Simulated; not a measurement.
**GaN (P6_3mc):C_N, thermodynamic levels from a 72-atom cell**

Aim: at which Fermi levels does C_N in GaN (P6_3mc) change its charge? The model is a cell of 72 host atoms with 1 N taken out and 1 C put in.

Method: place-levels on r2SCAN runs: charge-transition levels and formation energies with image-charge correction and potential alignment at the atomic sites; PAW set soft_1.

Experimental background.

For GaN, wurtzite (literature experimental value, sample not described, 2 K), “On the origin of Blue Luminescence in Mg doped GaN” (2017, arxiv:1708.04036) quotes earlier work: band gap (band gap at 2 K) 3.51 eV [Literature value quoted for comparison without method or sample details; may be an …].

Report form: the programs' logs are mostly left out.

### 1. The starting structure

The cell holds 72 atoms: 36 Ga, 35 N and 1 C. Cell: a = 9.550 Å, b = 9.550 Å, c = 10.368 Å, α = 90.0°, β = 90.0°, γ = 120.0°. It derives from GaN (space group P6_3mc). Nearest the centre at fractional (0.556, 0.444, 0.438): C35 at 0.00 Å, Ga26 at 1.95 Å, Ga58 at 1.95 Å, Ga34 at 1.95 Å, Ga33 at 1.95 Å, N28 at 3.18 Å, N32 at 3.18 Å, N60 at 3.18 Å.

Screening for the image-charge correction: ε∞ = (5.83, 5.83, 6.02), ε0 = (10.10, 10.10, 11.19), computed on the host (DFPT, PBEsol, on the r2SCAN cell), and a cell off the functional's own equilibrium shifts the ionic part.

The cell's shortest repeat is 9.5 Å.

### 2. The runs of each charge state

Levels follow from differences of total energies between charge states, each relaxed by itself.

Random displacements of about 0.05 Å break the site symmetry at the start, so that the relaxation can reach a distorted minimum if there is one. Forces are taken at one point at (¼, ¼, ¼). The cell holds 1 electron more than the neutral one, with a uniform background that keeps it neutral on the whole.

The sampling was tested on the host first: at the k-points planned (1x1x1 shifted 0.25 0.25 0.25) its energy lies -0.023 eV an atom from the dense-mesh value, a large miss, so this sampling is coarse for the host.

One of the inputs; charge, spin and start change from state to state.

qm1.relax/input.yaml reads:

```yaml
crystal:
  lattice:
    - [9.54981763, 0.0, 0.0]
    - [-4.77490882, 8.27038467, 0.0]
    - [0.0, 0.0, 10.36766323]
  atoms:
    - { symbol: Ga, position: [0.22222222, 0.11111111, 0.24955312] }
    - { symbol: Ga, position: [0.11111111, 0.22222222, 0.49955312] }
    - { symbol: "N", position: [0.22222222, 0.11111111, 0.43794688] }
    - { symbol: "N", position: [0.11111111, 0.22222222, 0.18794688] }
    - { symbol: Ga, position: [0.22222222, 0.11111111, 0.74955312] }
    - { symbol: Ga, position: [0.11111111, 0.22222222, 0.99955312] }
    - { symbol: "N", position: [0.22222222, 0.11111111, 0.93794688] }
    - { symbol: "N", position: [0.11111111, 0.22222222, 0.68794688] }
    - { symbol: Ga, position: [0.22222222, 0.44444444, 0.24955312] }
    - { symbol: Ga, position: [0.11111111, 0.55555556, 0.49955312] }
    - { symbol: "N", position: [0.22222222, 0.44444444, 0.43794688] }
    - { symbol: "N", position: [0.11111111, 0.55555556, 0.18794688] }
    - { symbol: Ga, position: [0.22222222, 0.44444444, 0.74955312] }
    - { symbol: Ga, position: [0.11111111, 0.55555556, 0.99955312] }
    - { symbol: "N", position: [0.22222222, 0.44444444, 0.93794688] }
    - { symbol: "N", position: [0.11111111, 0.55555556, 0.68794688] }
    - { symbol: Ga, position: [0.22222222, 0.77777778, 0.24955312] }
    - { symbol: Ga, position: [0.11111111, 0.88888889, 0.49955312] }
    - { symbol: "N", position: [0.22222222, 0.77777778, 0.43794688] }
    - { symbol: "N", position: [0.11111111, 0.88888889, 0.18794688] }
    - { symbol: Ga, position: [0.22222222, 0.77777778, 0.74955312] }
    - { symbol: Ga, position: [0.11111111, 0.88888889, 0.99955312] }
    - { symbol: "N", position: [0.22222222, 0.77777778, 0.93794688] }
    - { symbol: "N", position: [0.11111111, 0.88888889, 0.68794688] }
    - { symbol: Ga, position: [0.55555556, 0.11111111, 0.24955312] }
    - { symbol: Ga, position: [0.44444444, 0.22222222, 0.49955312] }
    - { symbol: "N", position: [0.55555556, 0.11111111, 0.43794688] }
    - { symbol: "N", position: [0.44444444, 0.22222222, 0.18794688] }
    - { symbol: Ga, position: [0.55555556, 0.11111111, 0.74955312] }
    - { symbol: Ga, position: [0.44444444, 0.22222222, 0.99955312] }
    - { symbol: "N", position: [0.55555556, 0.11111111, 0.93794688] }
    - { symbol: "N", position: [0.44444444, 0.22222222, 0.68794688] }
    - { symbol: Ga, position: [0.55555556, 0.44444444, 0.24955312] }
    - { symbol: Ga, position: [0.44444444, 0.55555556, 0.49955312] }
    - { symbol: C, position: [0.55555556, 0.44444444, 0.43794688] }
    - { symbol: "N", position: [0.44444444, 0.55555556, 0.18794688] }
    - { symbol: Ga, position: [0.55555556, 0.44444444, 0.74955312] }
    - { symbol: Ga, position: [0.44444444, 0.55555556, 0.99955312] }
    - { symbol: "N", position: [0.55555556, 0.44444444, 0.93794688] }
    - { symbol: "N", position: [0.44444444, 0.55555556, 0.68794688] }
    - { symbol: Ga, position: [0.55555556, 0.77777778, 0.24955312] }
    - { symbol: Ga, position: [0.44444444, 0.88888889, 0.49955312] }
    - { symbol: "N", position: [0.55555556, 0.77777778, 0.43794688] }
    - { symbol: "N", position: [0.44444444, 0.88888889, 0.18794688] }
    - { symbol: Ga, position: [0.55555556, 0.77777778, 0.74955312] }
    - { symbol: Ga, position: [0.44444444, 0.88888889, 0.99955312] }
    - { symbol: "N", position: [0.55555556, 0.77777778, 0.93794688] }
    - { symbol: "N", position: [0.44444444, 0.88888889, 0.68794688] }
    - { symbol: Ga, position: [0.88888889, 0.11111111, 0.24955312] }
    - { symbol: Ga, position: [0.77777778, 0.22222222, 0.49955312] }
    - { symbol: "N", position: [0.88888889, 0.11111111, 0.43794688] }
    - { symbol: "N", position: [0.77777778, 0.22222222, 0.18794688] }
    - { symbol: Ga, position: [0.88888889, 0.11111111, 0.74955312] }
    - { symbol: Ga, position: [0.77777778, 0.22222222, 0.99955312] }
    - { symbol: "N", position: [0.88888889, 0.11111111, 0.93794688] }
    - { symbol: "N", position: [0.77777778, 0.22222222, 0.68794688] }
    - { symbol: Ga, position: [0.88888889, 0.44444444, 0.24955312] }
    - { symbol: Ga, position: [0.77777778, 0.55555556, 0.49955312] }
    - { symbol: "N", position: [0.88888889, 0.44444444, 0.43794688] }
    - { symbol: "N", position: [0.77777778, 0.55555556, 0.18794688] }
    - { symbol: Ga, position: [0.88888889, 0.44444444, 0.74955312] }
    - { symbol: Ga, position: [0.77777778, 0.55555556, 0.99955312] }
    - { symbol: "N", position: [0.88888889, 0.44444444, 0.93794688] }
    - { symbol: "N", position: [0.77777778, 0.55555556, 0.68794688] }
    - { symbol: Ga, position: [0.88888889, 0.77777778, 0.24955312] }
    - { symbol: Ga, position: [0.77777778, 0.88888889, 0.49955312] }
    - { symbol: "N", position: [0.88888889, 0.77777778, 0.43794688] }
    - { symbol: "N", position: [0.77777778, 0.88888889, 0.18794688] }
    - { symbol: Ga, position: [0.88888889, 0.77777778, 0.74955312] }
    - { symbol: Ga, position: [0.77777778, 0.88888889, 0.99955312] }
    - { symbol: "N", position: [0.88888889, 0.77777778, 0.93794688] }
    - { symbol: "N", position: [0.77777778, 0.88888889, 0.68794688] }
  host:
    repeats: [3, 3, 2]
    atoms:
      - { symbol: Ga, position: [0.66666667, 0.33333333, 0.49910624] }
      - { symbol: Ga, position: [0.33333333, 0.66666667, 0.99910624] }
      - { symbol: "N", position: [0.66666667, 0.33333333, 0.87589376] }
      - { symbol: "N", position: [0.33333333, 0.66666667, 0.37589376] }
total_charge: -1
basis:
  ecutwfc: 500
  xc_grid: 2
hamiltonian:
  xc: r2scan
  pseudopotentials: { kind: paw, paw: { folder: soft_1 } }
kpoints:
  mp_grid: { grid: [1, 1, 1], shift: [0.25, 0.25, 0.25] }
scf:
  occupations: { method: fixed }
  max_iter: 80
output:
  forces: true
  charged_corrections:
    epsilon: [5.83, 5.83, 6.02]
    static_epsilon: [10.1, 10.1, 11.19]
    defect_position: [0.555556, 0.444444, 0.437947]
relax:
  f_tol: 0.02
  max_steps: 80
  random_displacement: { amplitude: 0.05, seed: 9637 }
checkpoint:
  write: "../qm1.relax.run"
  compress: false
  write_wavefunctions: true
  write_every: 100000
```

On the command line:

```console
$ dft run input.yaml --threads 4 --pin off --max-ram 15073MiB --backend cpu --events-out ev --progress --plain --runs-dir out
```

The relaxed structure is kept and the sampling changed to a 2×2×2 shifted mesh.

The run of this state that the levels use, under r2SCAN:

qm1.point/input.yaml reads:

```yaml
crystal:
  checkpoint: "../qm1.relax.run"
  host: checkpoint
total_charge: -1
basis:
  ecutwfc: 500
  xc_grid: 2
hamiltonian:
  xc: r2scan
  pseudopotentials: { kind: paw, paw: { folder: soft_1 } }
kpoints:
  mp_grid: { grid: [2, 2, 2], shift: [0.5, 0.5, 0.5] }
scf:
  occupations: { method: fermi_dirac, width: 0.01 }
  max_iter: 80
output:
  forces: true
  eigenvalues: true
  charged_corrections:
    epsilon: [5.83, 5.83, 6.02]
    static_epsilon: [10.1, 10.1, 11.19]
    defect_position: [0.555556, 0.444444, 0.437947]
  eigenstates: { localisation: true }
  populations: true
  band_densities: [{ bands: [v1, v1] }, { bands: [c1, c1] }]
  write_density: true
  write_potential: true
  volumetric_format: npy
  elf: true
checkpoint:
  read: "../qm1.relax.run"
  write: "../qm1.point.run"
  compress: false
  write_wavefunctions: false
  write_every: 100000
```

Relaxations under r2SCAN at one point at (¼, ¼, ¼); times on 4 threads of Arm Neoverse V2, shared host:

| charge | moment (μB) | occupations | outcome | steps | largest displacement against the far atoms (Å) | time |
| --- | --- | --- | --- | --- | --- | --- |
| −1 | 0 | fixed | converged | 5 | 0.04 | 2.3 min |
| 0 | 1 | fixed | converged | 8 | 0.06 | 8.2 min |
| +1 | 0 | fixed | converged | 11 | 0.07 | 4.9 min |
| +1 | 2 | fixed | converged | 6 | 0.09 | 6.8 min |

Single points under r2SCAN at a 2×2×2 shifted mesh; times on 4 threads of Arm Neoverse V2, shared host:

```csv
charge,moment (μB),occupations,outcome,time
−1,0,fermi-dirac,converged,2.5 min
0,1,fermi-dirac,converged,7.2 min
+1,0,fermi-dirac,converged,3.2 min
+1,2,fermi-dirac,converged,8.5 min
```

Distances (Å) from C35 to the nearest atoms after relaxation with r2SCAN:

```csv
charge,moment (μB),1.,2.,3.,4.,5.,6.
−1,0,Ga 1.92,Ga 1.92,Ga 1.92,Ga 1.93,N 3.20,N 3.20
0,1,Ga 1.95,Ga 1.96,Ga 1.97,Ga 2.00,N 3.16,N 3.17
+1,0,Ga 1.95,Ga 1.96,Ga 1.96,Ga 2.04,N 3.15,N 3.15
+1,2,Ga 1.97,Ga 1.98,Ga 2.04,Ga 2.06,N 3.16,N 3.16
```

### 3. Levels against the band edges, r2SCAN

A charged cell interacts with its images and the background, and its potential has another zero than the host's. place-levels removes the first by a point-charge model, screened by the static dielectric constant since the ions have relaxed around the charge, and the second by comparing potentials at atoms far from the defect.

The host is a run of the defect-free crystal in the same cutoffs, grids and k-points, so that basis and sampling errors cancel in part in the differences. The host is run in a cell of 4 atoms on a matching mesh. Its band edges are searched through the zone by a band path, so the gap is smaller than, or equal to, that on the mesh. Chemical potentials are energies per atom of N (N2 molecule) and C (diamond), run with the same functional and cutoff. Carbon is taken as diamond, which semilocal functionals can put about 0.1 eV an atom over graphite.

levels.point.yaml reads:

```yaml
host:
  run: host.point.run
states: [qm1.point.run, q0_M1.point.run, qp1.point.run, qp1_M2.point.run]
geometry_from:
  qm1.point.run: qm1.relax.run
  q0_M1.point.run: q0_M1.relax.run
  qp1.point.run: qp1.relax.run
  qp1_M2.point.run: qp1_M2.relax.run
  host.point.run: host.relax.run
chemical_potentials:
  "N":
    energy: -384.814403
    dataset: "<sha256 of the dataset>"
  C:
    energy: -251.553391
    dataset: "<sha256 of the dataset>"
epsilon: [5.83, 5.83, 6.02]
static_epsilon: [10.1, 10.1, 11.19]
vertical:
  - { from: qm1.point.run, to: qm1.point_neutral.run }
  - { from: qp1.point.run, to: qp1.point_neutral.run }
  - { from: qp1_M2.point.run, to: qp1_M2.point_neutral.run }
```

On the command line:

```console
$ dft place-levels levels.point.yaml -- --threads 4 --pin off --max-ram 15073MiB
```

It took 0.41 s on 4 threads of Arm Neoverse V2, shared host.

Levels between the charges placed, in eV above the valence top:

```csv
,gap (eV),(+1/0),(0/−1)
r2SCAN,2.35,-0.15,0.40
```

Corrections by state:

```
charge  moment (μB)  image terms and alignment (eV)  band filling (eV)                                  ε used  over the lowest of its charge, as the program ranks them, band filling apart (eV)
    +1          2.0                           0.131              0.000  principal values (10.10, 10.10, 11.19)                                                                              0.000
     0          1.0                           0.000                  -                                       -                                                                              0.000
    −1          0.0                           0.202                  -  principal values (10.10, 10.10, 11.19)                                                                              0.000
    +1          0.0                           0.092                  -  principal values (10.10, 10.10, 11.19)                                                                              0.059
```

The charged structures listed were also run neutral, and place-levels reads from each pair, by the potential or the spins, how wide the charge is by which they differ; that can be the carrier of either run.

| charge | rms radius (Å) | spread where it is widest against the cell (Å) | wide from (Å) | reading |
| --- | --- | --- | --- | --- |
| +1 | 3.4 | 1.95 | 1.43 | wide |
| −1 | 3.3 | 2.01 | 1.43 | wide |

The neutral runs of these pairs need not share the spin of the lowest neutral state, and very wide values only mean spread over the cell.

From the program's caveats on the states, each cut to its opening words:

- charge +1 (2 μB), −1: it parts from the run at its places by a charge that spreads by about 2 Å along one vector (1.4 Å or more is wide), by its potential at epsilon [5.83, 5.83, [...]
- charge +1 (2 μB): a band-filling correction moves a carrier to the host's band edge, which changes its energy by -0.000 eV
- charge +1 (2 μB), 0 (1 μB): flagged: stability check not made
- charge +1: it parts from the run at its places by a charge that spreads by about 3.4 Å along one vector (1.4 Å or more is wide), by its potential at epsilon [5.83, 5.83, [...]
- charge +1: the host's ions (past the first shell or, of a walk that freed a part, those that it held) aren't shown at rest: they stand up to 0.044 Å off their sites, 0.69 [...]

Chemical potentials of the elements' reference phases, run alike. Formation energies (elemental references), with the Fermi level at the valence top and at the conduction bottom (gap 2.35 eV):

```csv
charge,at valence top (eV),at conduction bottom (eV),correction included (eV)
+1,3.96,6.31,0.13
0,3.81,3.81,0.00
−1,4.20,1.85,0.20
```

(Fermi level (eV), lowest formation energy (eV)): (0.00, 3.81), (0.21, 3.81), (0.43, 3.77), (0.64, 3.56), (0.85, 3.35), (1.07, 3.13), (1.28, 2.92), (1.50, 2.70), (1.71, 2.49), (1.92, 2.28), (2.14, 2.06), (2.35, 1.85)

### 4. The same at the relaxations' own k-points

The relaxations' own energies give the levels at their sampling, for comparison.

levels.relax_mesh.yaml reads:

```yaml
host:
  run: host.relax.run
states: [qm1.relax.run, q0_M1.relax.run, qp1.relax.run, qp1_M2.relax.run]
chemical_potentials:
  "N":
    energy: -384.814403
    dataset: "<sha256 of the dataset>"
  C:
    energy: -251.553391
    dataset: "<sha256 of the dataset>"
```

On the command line:

```console
$ dft place-levels levels.relax_mesh.yaml -- --threads 4 --pin off --max-ram 15073MiB
```

Run time: 0.12 s. Hardware: 4 threads.

Levels between neighbouring charges, in eV above the valence top:

```csv
,gap (eV),(+1/0),(0/−1)
"one point at (¼, ¼, ¼)",2.36,-0.18,0.44
a 2×2×2 shifted mesh,2.35,-0.15,0.40
```

Going from one point at (¼, ¼, ¼) to a 2×2×2 shifted mesh moves the levels that carry no band-filling term by up to 0.04 eV and formation energies against the elements by up to 0.06 eV; band-filling terms, which differ between samplings, are in these energies.

### 5. What came out

* gap of the host: 2.35 eV (r2SCAN)
* level (plus 1/0): 0.15 eV below the valence top (-0.15 eV above the valence top without the band-filling term)
* level (0/minus 1): 0.40 eV above the valence top
* lowest of the charges placed, just above the valence top (0.02 eV): 0
* lowest of the charges placed, just below the conduction bottom (0.02 eV): −1
* lowest formation energy at mid-gap of the charges run, elemental references: 3.03 eV

What this shows: Of the charges placed (−1, 0 and +1), the lowest changes at 0.40 eV (0/−1) above the valence top, in a gap of 2.35 eV. Charges below −1 were not placed, so these runs say nothing of levels that involve them. States placed: +1 at 2 μB and 0 μB; 0 at 1 μB; −1 at 0 μB. Other spin states or structures, where not listed, weren't placed. C is taken at its element; compounds, which aren't counted here, bound the chemical potentials and would shift these formation energies. Going from one point at (¼, ¼, ¼) to a 2×2×2 shifted mesh moves the levels that carry no band-filling term by up to 0.04 eV and formation energies against the elements by up to 0.06 eV; band-filling terms, which differ between samplings, are in these energies. What this leaves open: r2SCAN makes the gap too small and tends to spread out bound carriers; where a gas molecule sets a chemical potential or the host's formation energy, its binding is uncorrected; force components of up to 0.61 eV/Å remain in a run at the final settings.

Calculation against experiment:

| quantity | measured | r2SCAN |
| --- | --- | --- |
| band gap (least gap of the host) (eV) | 3.51 | 2.35 (-1.16 eV) |

Measured values from arxiv:1708.04036 (2017).

**Verdict.** The band gap is off by -1.16 eV: a clear miss. Local and semilocal functionals usually give gaps below the measured ones. Zero-point and thermal motion shift the measured gap.

[Logs are printed without paths, hosts, clocks, repeated set-up lines and the standing remarks that a program may print on its own settings, such as how far it seeks lower states.]

[Hosts, paths, dates, database ids (printed as entryN), source tags and the programs' standing remarks are cut or masked in the printed files.]

[Where a table of states has a column of steps, it counts the stored structures, which are thinned; the runs took as many ionic steps or more.]

[A defect's name tells the site on which it was built; relaxed atoms can leave that site.]

[For some hosts the program warned that the k-mesh of the response run may be too coarse for force constants and the static dielectric constant; such warnings are not shown here.]
